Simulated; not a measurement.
# Optical spectrum of GaS, level by level

Aim: to see which settings the spectrum of GaS depends on, and what each costs.

Main program and level: unnamed code; DFT, PBE, plane-wave PAW, default files, scalar-relativistic, independent-particle optical response without local fields.

## Step 1: The structure

It takes space group P6_3/mmc (No. 194, hexagonal). Conventional cell: a = 3.585 Å, b = 3.585 Å, c = 15.500 Å, α = 90.00°, β = 90.00°, γ = 120.00°. Ga has 3 S at 2.34 Å and 1 Ga at 2.48 Å nearest. Nearest to S lie 3 Ga at 2.34 Å. Farther neighbours and most contacts between anions are not listed.

## Step 2: Spectrum

With the density converged, the vertical transitions are summed over the zone.

The input, input.yaml:

```yaml
crystal:
  lattice:
    - [3.585, 0.0, 0.0]
    - [-1.7925, 3.1047010726, 0.0]
    - [0.0, 0.0, 15.5]
  atoms:
    - { symbol: Ga, position: [0.6666666667, 0.3333333333, 0.83] }
    - { symbol: Ga, position: [0.3333333333, 0.6666666667, 0.33] }
    - { symbol: Ga, position: [0.6666666667, 0.3333333333, 0.67] }
    - { symbol: Ga, position: [0.3333333333, 0.6666666667, 0.17] }
    - { symbol: S, position: [0.6666666667, 0.3333333333, 0.4] }
    - { symbol: S, position: [0.3333333333, 0.6666666667, 0.9] }
    - { symbol: S, position: [0.6666666667, 0.3333333333, 0.1] }
    - { symbol: S, position: [0.3333333333, 0.6666666667, 0.6] }
kpoints:
  mp_grid: { grid: [7, 7, 2] }
scf:
  occupations: { method: fixed }
hamiltonian:
  xc: pbe
  pseudopotentials: { kind: paw }
output:
  optics:
    e_range: [0, 14]
    de: 0.05
    sigma: 0.1
    nscf_kmesh: { grid: [9, 9, 2] }
    bands: { spectra_wanted_up_to: 14 }
```

Launch:

```
$ dft run input.yaml --threads 4 --pin off --max-ram 8192MiB --backend cpu --events-out ev --progress --plain --runs-dir out
```

Numbers of over 12 decimals in the logs are rounded to 6 here.

What it wrote:

```text
[...]
Crystal: 8 atoms, lattice volume = 172.520 Å³
Basis set: ecut = 420 eV, 3333 PW (Γ)
Bands: 46, of which v1, the nominal top of the filled ones, is band 38 counted from 1 (37 counted from 0)
[...]
Space group: P63/mmc (ITA 194), of the structure as read, at distance tolerance 5.6e-5 Å
k-points: 16 of 98
[...]
preconditioner: auto → Resta (q_TF=auto, 2.380 Å⁻¹)  ε∞=4.0  [insulator: Δε(μ)=1.590 eV  Ē_g=14.155 eV  n_scr=52 (ndim 8)  ℏωp=24.6 eV  f_vac=0.035  ε∞_Penn≈4.0]
[...]
SCF 1 converged in 10 iterations: F = -18745.465152 eV  dr2 = 1.02e-12
[...]
SCF converged after 10 iterations
Free energy (F): -18745.465152 eV
[...]
Fermi energy:    6.351040 eV
[...]
(head of the table of spectra)
# eps_inf(xx yy zz) = 7.518122 7.518122 7.637194
# eps_inf_bands = all
# eps_inf_summed_bands(xx yy zz) = 7.461849 7.461849 7.579818
# eps_inf_completed(xx yy zz) = 7.518122 7.518122 7.637194
# k_sum = mesh_cells
# eps2_relative_error = 0.0006
# eps_inf_relative_error = 0.0038
# f_sum_n_eff(xx yy zz) = 35.327199 35.327199 35.117376 of n_electrons = 76.000000
# f_sum_n_eff_momentum_only(xx yy zz) = 40.667905 40.667905 40.349665
# n_bands = 94
# n_bands_set_by = photon_energy
# valid_up_to_ev = 20.926773
# evaluated_top_ev = 38.600000
# all_electron_strengths = true
# band_completion = completed
# lanczos_steps = 7
# wanted_up_to_ev = 14.000000
# change_inside_cells = 0.0001 (estimated)
```

It took 2.6 min on 4 threads of Arm Neoverse V1, shared host; peak memory 1.7 GiB.

This step gave:

```
electronic dielectric constant ε∞, mean over x, y and z (by symmetry where fewer were run)                                                          : 7.558
absorption onset, first axis (α over 10⁴ cm⁻¹, or the direct gap if that lies higher)                                                               : 2.863 eV
main peak of Im epsilon, first axis                                                                                                                 : 4.999 eV
photocurrent from vertical transitions in a film 500 nm thick on a perfect mirror (two passes), AM1.5G, no front reflection, all carriers collected : 4.342 mA/cm²
least direct gap on the mesh                                                                                                                        : 1.644 eV
bands summed                                                                                                                                        : 94
spectra valid up to                                                                                                                                 : 20.93 eV
program's estimate of the k-sum error in Im epsilon                                                                                                 : 0.06 %
electrons in the f-sum                                                                                                                              : 35.33
```

The Im ε has structure finer than the step of the table below, so its rows give means over 0.25 eV, whole bins alone (the curve runs from 0 to 14 eV). Peaks (eV: height): E ∥ x or y 4.000: 9.46, 5.000: 24.8, 7.150: 10.9; E ∥ z 4.050: 15.9, 6.150: 8.82.

Im ε against photon energy; means over each step:

```csv
photon energy (eV),E ∥ x or y,E ∥ z
1.25,0,0
1.50,0,0.0358
1.75,0.00155,0.571
2.00,0.0101,1.02
2.25,0.0262,1.23
2.50,0.0476,1.40
2.75,0.110,1.61
3.00,0.967,2.08
3.25,2.64,5.16
3.50,4.07,10.2
3.75,5.97,12.6
4.00,8.26,14.9
4.25,4.94,11.5
4.50,9.18,9.88
4.75,16.6,8.50
5.00,23.3,5.90
5.25,20.3,5.66
5.50,14.7,6.60
5.75,10.9,7.43
6.00,8.82,7.96
6.25,8.07,8.14
6.50,7.51,7.38
6.75,7.62,8.28
7.00,9.57,8.14
7.25,10.1,6.99
7.50,7.19,7.07
7.75,5.26,6.89
8.00,4.68,4.80
8.25,4.22,3.15
8.50,3.55,2.60
8.75,2.89,2.62
9.00,2.62,2.20
9.25,2.56,2.18
9.50,2.46,2.20
9.75,2.23,2.72
10.00,1.95,3.51
10.25,1.76,3.11
10.50,1.77,2.70
10.75,1.71,2.45
11.00,1.56,2.27
11.25,1.43,2.11
11.50,1.26,2.11
11.75,1.14,1.86
12.00,0.937,1.48
12.25,0.833,1.42
12.50,0.834,1.36
12.75,0.797,1.16
13.00,0.746,1.05
13.25,0.670,1.11
13.50,0.601,1.05
13.75,0.521,0.882
```

## Step 3: Functional LDA

The cell stays as it is, so only the potential changes with the functional.

This step: DFT, LDA, plane-wave PAW, default files, scalar-relativistic, independent-particle optical response without local fields.

Edit input.yaml of step 2 so:

```diff
@@ -19,3 +19,3 @@
 hamiltonian:
-  xc: pbe
+  xc: lda
   pseudopotentials: { kind: paw }
```

What it wrote:

```text
[...]
Crystal: 8 atoms, lattice volume = 172.520 Å³
Basis set: ecut = 420 eV, 3333 PW (Γ)
Bands: 46, of which v1, the nominal top of the filled ones, is band 38 counted from 1 (37 counted from 0)
[...]
k-points: 16 of 98
[...]
SCF 1 converged in 10 iterations: F = -18311.175599 eV  dr2 = 5.17e-12
[...]
SCF converged after 10 iterations
Free energy (F): -18311.175599 eV
[...]
Fermi energy:    6.100309 eV
[...]
(head of the table of spectra)
# eps_inf(xx yy zz) = 7.926315 7.926315 8.170027
# eps_inf_bands = all
# eps_inf_summed_bands(xx yy zz) = 7.869619 7.869619 8.112215
# eps_inf_completed(xx yy zz) = 7.926315 7.926315 8.170027
# k_sum = mesh_cells
# eps2_relative_error = 0.0006
# eps_inf_relative_error = 0.0038
# f_sum_n_eff(xx yy zz) = 35.277419 35.277419 35.063567 of n_electrons = 76.000000
# f_sum_n_eff_momentum_only(xx yy zz) = 40.843785 40.843785 40.532963
# n_bands = 94
# n_bands_set_by = photon_energy
# valid_up_to_ev = 20.716473
# evaluated_top_ev = 38.500000
# all_electron_strengths = true
# band_completion = completed
# lanczos_steps = 7
# wanted_up_to_ev = 14.000000
# change_inside_cells = 0.0001 (estimated)
```

It took 2.6 min on 4 threads; peak memory 1.8 GiB; 10 min of CPU time.

Numbers from this step:

| Property | Result |
| --- | --- |
| electronic dielectric constant ε∞, mean over x, y and z (by symmetry where fewer were run) | 8.008 |
| absorption onset, first axis (α over 10⁴ cm⁻¹, or the direct gap if that lies higher) | 2.715 eV |
| main peak of Im epsilon, first axis | 4.842 eV |
| photocurrent from vertical transitions in a film 500 nm thick on a perfect mirror (two passes), AM1.5G, no front reflection, all carriers collected | 6.545 mA/cm² |
| least direct gap on the mesh | 1.400 eV |
| spectra valid up to | 20.72 eV |
| electrons in the f-sum | 35.28 |

The Im ε, E ∥ x or y has structure finer than the step of the table below, so its rows give means over 0.25 eV, whole bins alone (the curve runs from 0 to 14 eV). Peaks (eV: height): base run 4.000: 9.46, 5.000: 24.8, 7.150: 10.9; functional LDA 3.950: 9.34, 4.850: 25.3, 7.000: 11.0.

The runs together, line E ∥ x or y. The Im ε, E ∥ x or y by photon energy; means over each step:

```csv
photon energy (eV),base run,functional LDA
1.50,0,0.00193
1.75,0.00155,0.0125
2.00,0.0101,0.0316
2.25,0.0262,0.0556
2.50,0.0476,0.0852
2.75,0.110,0.512
3.00,0.967,2.17
3.25,2.64,3.59
3.50,4.07,4.90
3.75,5.97,6.86
4.00,8.26,7.75
4.25,4.94,7.68
4.50,9.18,14.8
4.75,16.6,22.5
5.00,23.3,22.5
5.25,20.3,17.3
5.50,14.7,12.2
5.75,10.9,9.78
6.00,8.82,8.61
6.25,8.07,8.02
6.50,7.51,7.76
6.75,7.62,8.76
7.00,9.57,10.6
7.25,10.1,8.66
7.50,7.19,5.89
7.75,5.26,4.81
8.00,4.68,4.47
8.25,4.22,3.96
8.50,3.55,3.15
8.75,2.89,2.68
9.00,2.62,2.53
9.25,2.56,2.40
9.50,2.46,2.44
9.75,2.23,2.17
10.00,1.95,1.81
10.25,1.76,1.76
10.50,1.77,1.69
10.75,1.71,1.63
11.00,1.56,1.45
11.25,1.43,1.35
11.50,1.26,1.19
11.75,1.14,1.06
12.00,0.937,0.868
12.25,0.833,0.820
12.50,0.834,0.799
12.75,0.797,0.766
13.00,0.746,0.664
13.25,0.670,0.633
13.50,0.601,0.550
13.75,0.521,0.485
```

ε∞ goes from 7.56 to 8.01, the least direct gap goes from 1.64 to 1.40 eV, the onset goes from 2.86 to 2.71 eV and the main peak goes from 5.00 to 4.84 eV, at about the same cost.

## Step 4: Spin-orbit coupling

Spin-orbit coupling splits p, d and f bands, most on heavy atoms, and doubles the states to solve for.

This step: DFT, PBE, plane-wave PAW, default files, with spin-orbit coupling, independent-particle optical response without local fields.

Edit input.yaml of step 3 so:

```diff
@@ -19,4 +19,7 @@
 hamiltonian:
-  xc: lda
-  pseudopotentials: { kind: paw }
+  xc: pbe
+  pseudopotentials: { kind: paw_fr }
+magnetization:
+  noncollinear: true
+  spin_orbit: true
 output:
```

What it wrote:

```text
Engine: dft, aarch64-unknown-linux-gnu
Pseudopotentials: kind: paw_fr
Pseudopotential: Ga, paw_fr, valence charge 13, recommended cutoff 420 eV (normal), Ga.paw#standard-fr
Pseudopotential: S, paw_fr, valence charge 6, recommended cutoff 420 eV (normal), S.paw#standard-fr
Functional definition: PBE
  parameter kappa = 0.804
  parameter beta = 0.066725
  exchange = pbe_x(kappa = kappa, mu = beta*pi^2/3)
  correlation = pbe_c(beta = beta)
non-collinear run that drives no moment, with spin-orbit: no starting moment large enough to seed its density (crystal.atoms[].spin), no starting occupations that ask for one, no magnetisation constraint and no magnetic field, so the semilocal B_xc is pinned to zero
Crystal: 8 atoms, lattice volume = 172.520 Å³
Basis set: ecut = 420 eV, 3333 PW (Γ)
Bands: 92, of which v1, the nominal top of the filled ones, is band 76 counted from 1 (75 counted from 0)
Symmetry: 24 space group operations + 24 with time reversal
Magnetic group: BNS 194.264 (UNI 1494), of the structure as read, at distance tolerance 5.6e-5 Å
k-points: 16 of 98
Projection manifold: j_resolved (fully-relativistic pseudo-atomic orbitals)
Non-local potential: Ga, projectors of the file, l = 0: 2, l = 1: 4, l = 2: 6, l = 3: 2
Non-local potential: S, projectors of the file, l = 0: 2, l = 1: 4, l = 2: 4
PAW form: soft (Blöchl's): semilocal exchange-correlation on the pseudo side does not see the compensation charge
PAW one-centre angular grid: Ga, 590 points (default); XC on 64 Gauss nodes
PAW one-centre angular grid: S, 110 points (default); XC on 64 Gauss nodes
Initial density: superposition of atomic densities (chi_scale 0.1, normalization cell, long waves kept (reshape's long-wave potential 0.58 eV rms))
Initial wavefunctions: pseudopotential atomic-orbital guess
Functional: x = pbe(κ = 0.804, μ = 0.219515), c = pbe(β = 0.066725)
SCF iter   1: F=—  HF=-18747.835103 eV  |F-HF|=—  |Δ(HF+E_count)|=         —  Δρ=4.49e-2  dr2=9.37e0  dr2_m=0.00e0 (ungated)  ethr=3.10e-3  |M|=0.00e0 ∫|m|=0.00e0 μB  |m|>n=0.0e0 m-floor=0.0e0 τ_xc=0.0e0  β_m=0.30  ⟨swp⟩=4.5  Hψ=2947  notcnv=0  defer=184
preconditioner: auto → Resta (q_TF=auto, 2.380 Å⁻¹)  ε∞=3.8  [insulator: Δε(μ)=1.295 eV  Ē_g=14.646 eV  n_scr=52 (ndim 8)  ℏωp=24.6 eV  f_vac=0.013  ε∞_Penn≈3.8]
spin=Noncollinear: Resta preconditioning applied to the charge; magnetization (m_x, m_y, m_z) channels mix plain (no charge-response kernel on spin).
SCF iter   2: F=—  HF=-18746.481177 eV  |F-HF|=—  |Δ(HF+E_count)|=    1.35e0  Δρ=2.96e-2  dr2=2.88e0  dr2_m=0.00e0 (ungated)  ethr=3.10e-3  |M|=0.00e0 ∫|m|=0.00e0 μB  |m|>n=0.0e0 m-floor=0.0e0 τ_xc=0.0e0  β_m=0.49  ⟨swp⟩=3.0  Hψ=1034  notcnv=0  defer=180
SCF iter   3: F=—  HF=-18745.827951 eV  |F-HF|=—  |Δ(HF+E_count)|=   6.53e-1  Δρ=1.08e-2  dr2=1.89e-1  dr2_m=0.00e0 (ungated)  ethr=3.10e-3  |M|=0.00e0 ∫|m|=0.00e0 μB  |m|>n=0.0e0 m-floor=0.0e0 τ_xc=0.0e0  β_m=0.58  ⟨swp⟩=3.0  Hψ=951  notcnv=0  defer=180
SCF iter   4: F=—  HF=-18745.803934 eV  |F-HF|=—  |Δ(HF+E_count)|=   2.40e-2  Δρ=3.25e-3  dr2=1.73e-2  dr2_m=0.00e0 (ungated)  ethr=2.48e-4  |M|=0.00e0 ∫|m|=0.00e0 μB  |m|>n=0.0e0 m-floor=0.0e0 τ_xc=0.0e0  β_m=0.58  ⟨swp⟩=2.4  Hψ=1534  notcnv=0  defer=188
SCF iter   5: F=—  HF=-18745.805369 eV  |F-HF|=—  |Δ(HF+E_count)|=   1.44e-3  Δρ=1.25e-3  dr2=3.14e-3  dr2_m=0.00e0 (ungated)  ethr=2.28e-5  |M|=0.00e0 ∫|m|=0.00e0 μB  |m|>n=0.0e0 m-floor=0.0e0 τ_xc=0.0e0  β_m=0.72  ⟨swp⟩=2.0  Hψ=1312  notcnv=0  defer=192
SCF iter   6: F=—  HF=-18745.808239 eV  |F-HF|=—  |Δ(HF+E_count)|=   2.87e-3  Δρ=3.71e-4  dr2=2.31e-4  dr2_m=0.00e0 (ungated)  ethr=4.14e-6  |M|=0.00e0 ∫|m|=0.00e0 μB  |m|>n=0.0e0 m-floor=0.0e0 τ_xc=0.0e0  β_m=0.86  ⟨swp⟩=2.8  Hψ=1157  notcnv=0  defer=192
SCF iter   7: F=—  HF=-18745.808679 eV  |F-HF|=—  |Δ(HF+E_count)|=   4.39e-4  Δρ=7.81e-5  dr2=1.33e-5  dr2_m=0.00e0 (ungated)  ethr=3.05e-7  |M|=0.00e0 ∫|m|=0.00e0 μB  |m|>n=0.0e0 m-floor=0.0e0 τ_xc=0.0e0  β_m=0.93  ⟨swp⟩=2.0  Hψ=969  notcnv=0  defer=186
SCF iter   8: F=—  HF=-18745.808720 eV  |F-HF|=—  |Δ(HF+E_count)|=   4.13e-5  Δρ=1.70e-5  dr2=6.72e-7  dr2_m=0.00e0 (ungated)  ethr=1.75e-8  |M|=0.00e0 ∫|m|=0.00e0 μB  |m|>n=0.0e0 m-floor=0.0e0 τ_xc=0.0e0  β_m=0.96  ⟨swp⟩=2.0  Hψ=962  notcnv=0  defer=128
SCF iter   9: F=—  HF=-18745.808796 eV  |F-HF|=—  |Δ(HF+E_count)|=   7.61e-5  Δρ=4.07e-6  dr2=3.33e-8  dr2_m=0.00e0 (ungated)  ethr=8.84e-10  |M|=0.00e0 ∫|m|=0.00e0 μB  |m|>n=0.0e0 m-floor=0.0e0 τ_xc=0.0e0  β_m=0.98  ⟨swp⟩=2.2  Hψ=1078  notcnv=0  defer=128
SCF iter  10: F=—  HF=-18745.808796 eV  |F-HF|=—  |Δ(HF+E_count)|=   1.10e-7  Δρ=8.86e-7  dr2=1.51e-9  dr2_m=0.00e0 (ungated)  ethr=4.39e-11  |M|=0.00e0 ∫|m|=0.00e0 μB  |m|>n=0.0e0 m-floor=0.0e0 τ_xc=0.0e0  β_m=0.97  ⟨swp⟩=2.6  Hψ=1265  notcnv=0  defer=128
SCF iter  11: F=—  HF=-18745.808796 eV  |F-HF|=—  |Δ(HF+E_count)|=   1.40e-9  Δρ=2.01e-7  dr2=1.16e-10  dr2_m=0.00e0 (ungated)  ethr=1.99e-12  |M|=0.00e0 ∫|m|=0.00e0 μB  |m|>n=0.0e0 m-floor=0.0e0 τ_xc=0.0e0  β_m=0.99  ⟨swp⟩=2.9  Hψ=1280  notcnv=0  defer=128
SCF iter  12: F=—  HF=-18745.808796 eV  |F-HF|=—  |Δ(HF+E_count)|=  1.16e-10  Δρ=7.87e-8  dr2=2.02e-11  dr2_m=0.00e0 (ungated)  ethr=1.00e-12  |M|=0.00e0 ∫|m|=0.00e0 μB  |m|>n=0.0e0 m-floor=0.0e0 τ_xc=0.0e0  β_m=0.98  ⟨swp⟩=11.1  Hψ=3178  notcnv=0
SCF iter  13: F=-18745.808796 eV  HF=-18745.808796 eV  |F-HF|=1.09e-11  |Δ(HF+E_count)|=  3.64e-12  Δρ=2.05e-8  dr2=1.88e-12  dr2_m=0.00e0 (ungated)  ethr=1.00e-12  |M|=0.00e0 ∫|m|=0.00e0 μB  |m|>n=0.0e0 m-floor=0.0e0 τ_xc=0.0e0  ⟨swp⟩=3.0  Hψ=1588  notcnv=0
SCF 1 converged in 13 iterations: F = -18745.808796 eV  dr2 = 1.88e-12
[...]
NSCF: frozen V_eff on 24 k-points
```

Run time: 18 min. Hardware: 4 threads; peak memory 4.8 GiB.

Reading the cycles: dr2 is the Hartree energy of the density residual (eV), the measure of convergence; HF is the Harris–Foulkes estimate of the energy, which meets the free energy F at convergence.

The run was cut off at the time limit after its SCF cycle had converged; no result of it is taken.

## Step 5: Results

- electronic dielectric constant ε∞, mean over x, y and z (by symmetry where fewer were run) (independent particles): 7.56
- absorption onset, first axis (α over 10⁴ cm⁻¹, or the direct gap if that lies higher): 2.86 eV
- main peak of Im epsilon, first axis: 5.00 eV
- photocurrent from vertical transitions in a film 500 nm thick on a perfect mirror (two passes), AM1.5G, no front reflection, all carriers collected: 4.34 mA/cm²

In words: ε∞ moves in “functional LDA” (+6 %). The absorption coefficient passes 10⁴ cm⁻¹ only at 2.86 eV, 1.22 eV above the least direct gap: the lowest transitions are weak or forbidden for this polarisation, or few states take part. Excitons and phonon-assisted transitions are missing, and so are local fields; PBE gaps are as a rule too small, which pulls the onset down and ε∞ up. In the base run ε includes the program's bounded estimate of what the bands above those summed add. Besides steps told in other documents, this task had 1 step that ran out of time; those not told in a step above aren't shown.

[Logs are printed without paths, hosts, clocks, repeated set-up lines and the standing remarks that a program may print on its own settings, such as how far it seeks lower states.]

[Hosts, paths, dates, database ids (printed as entryN), source tags and the programs' standing remarks are cut or masked in the printed files.]
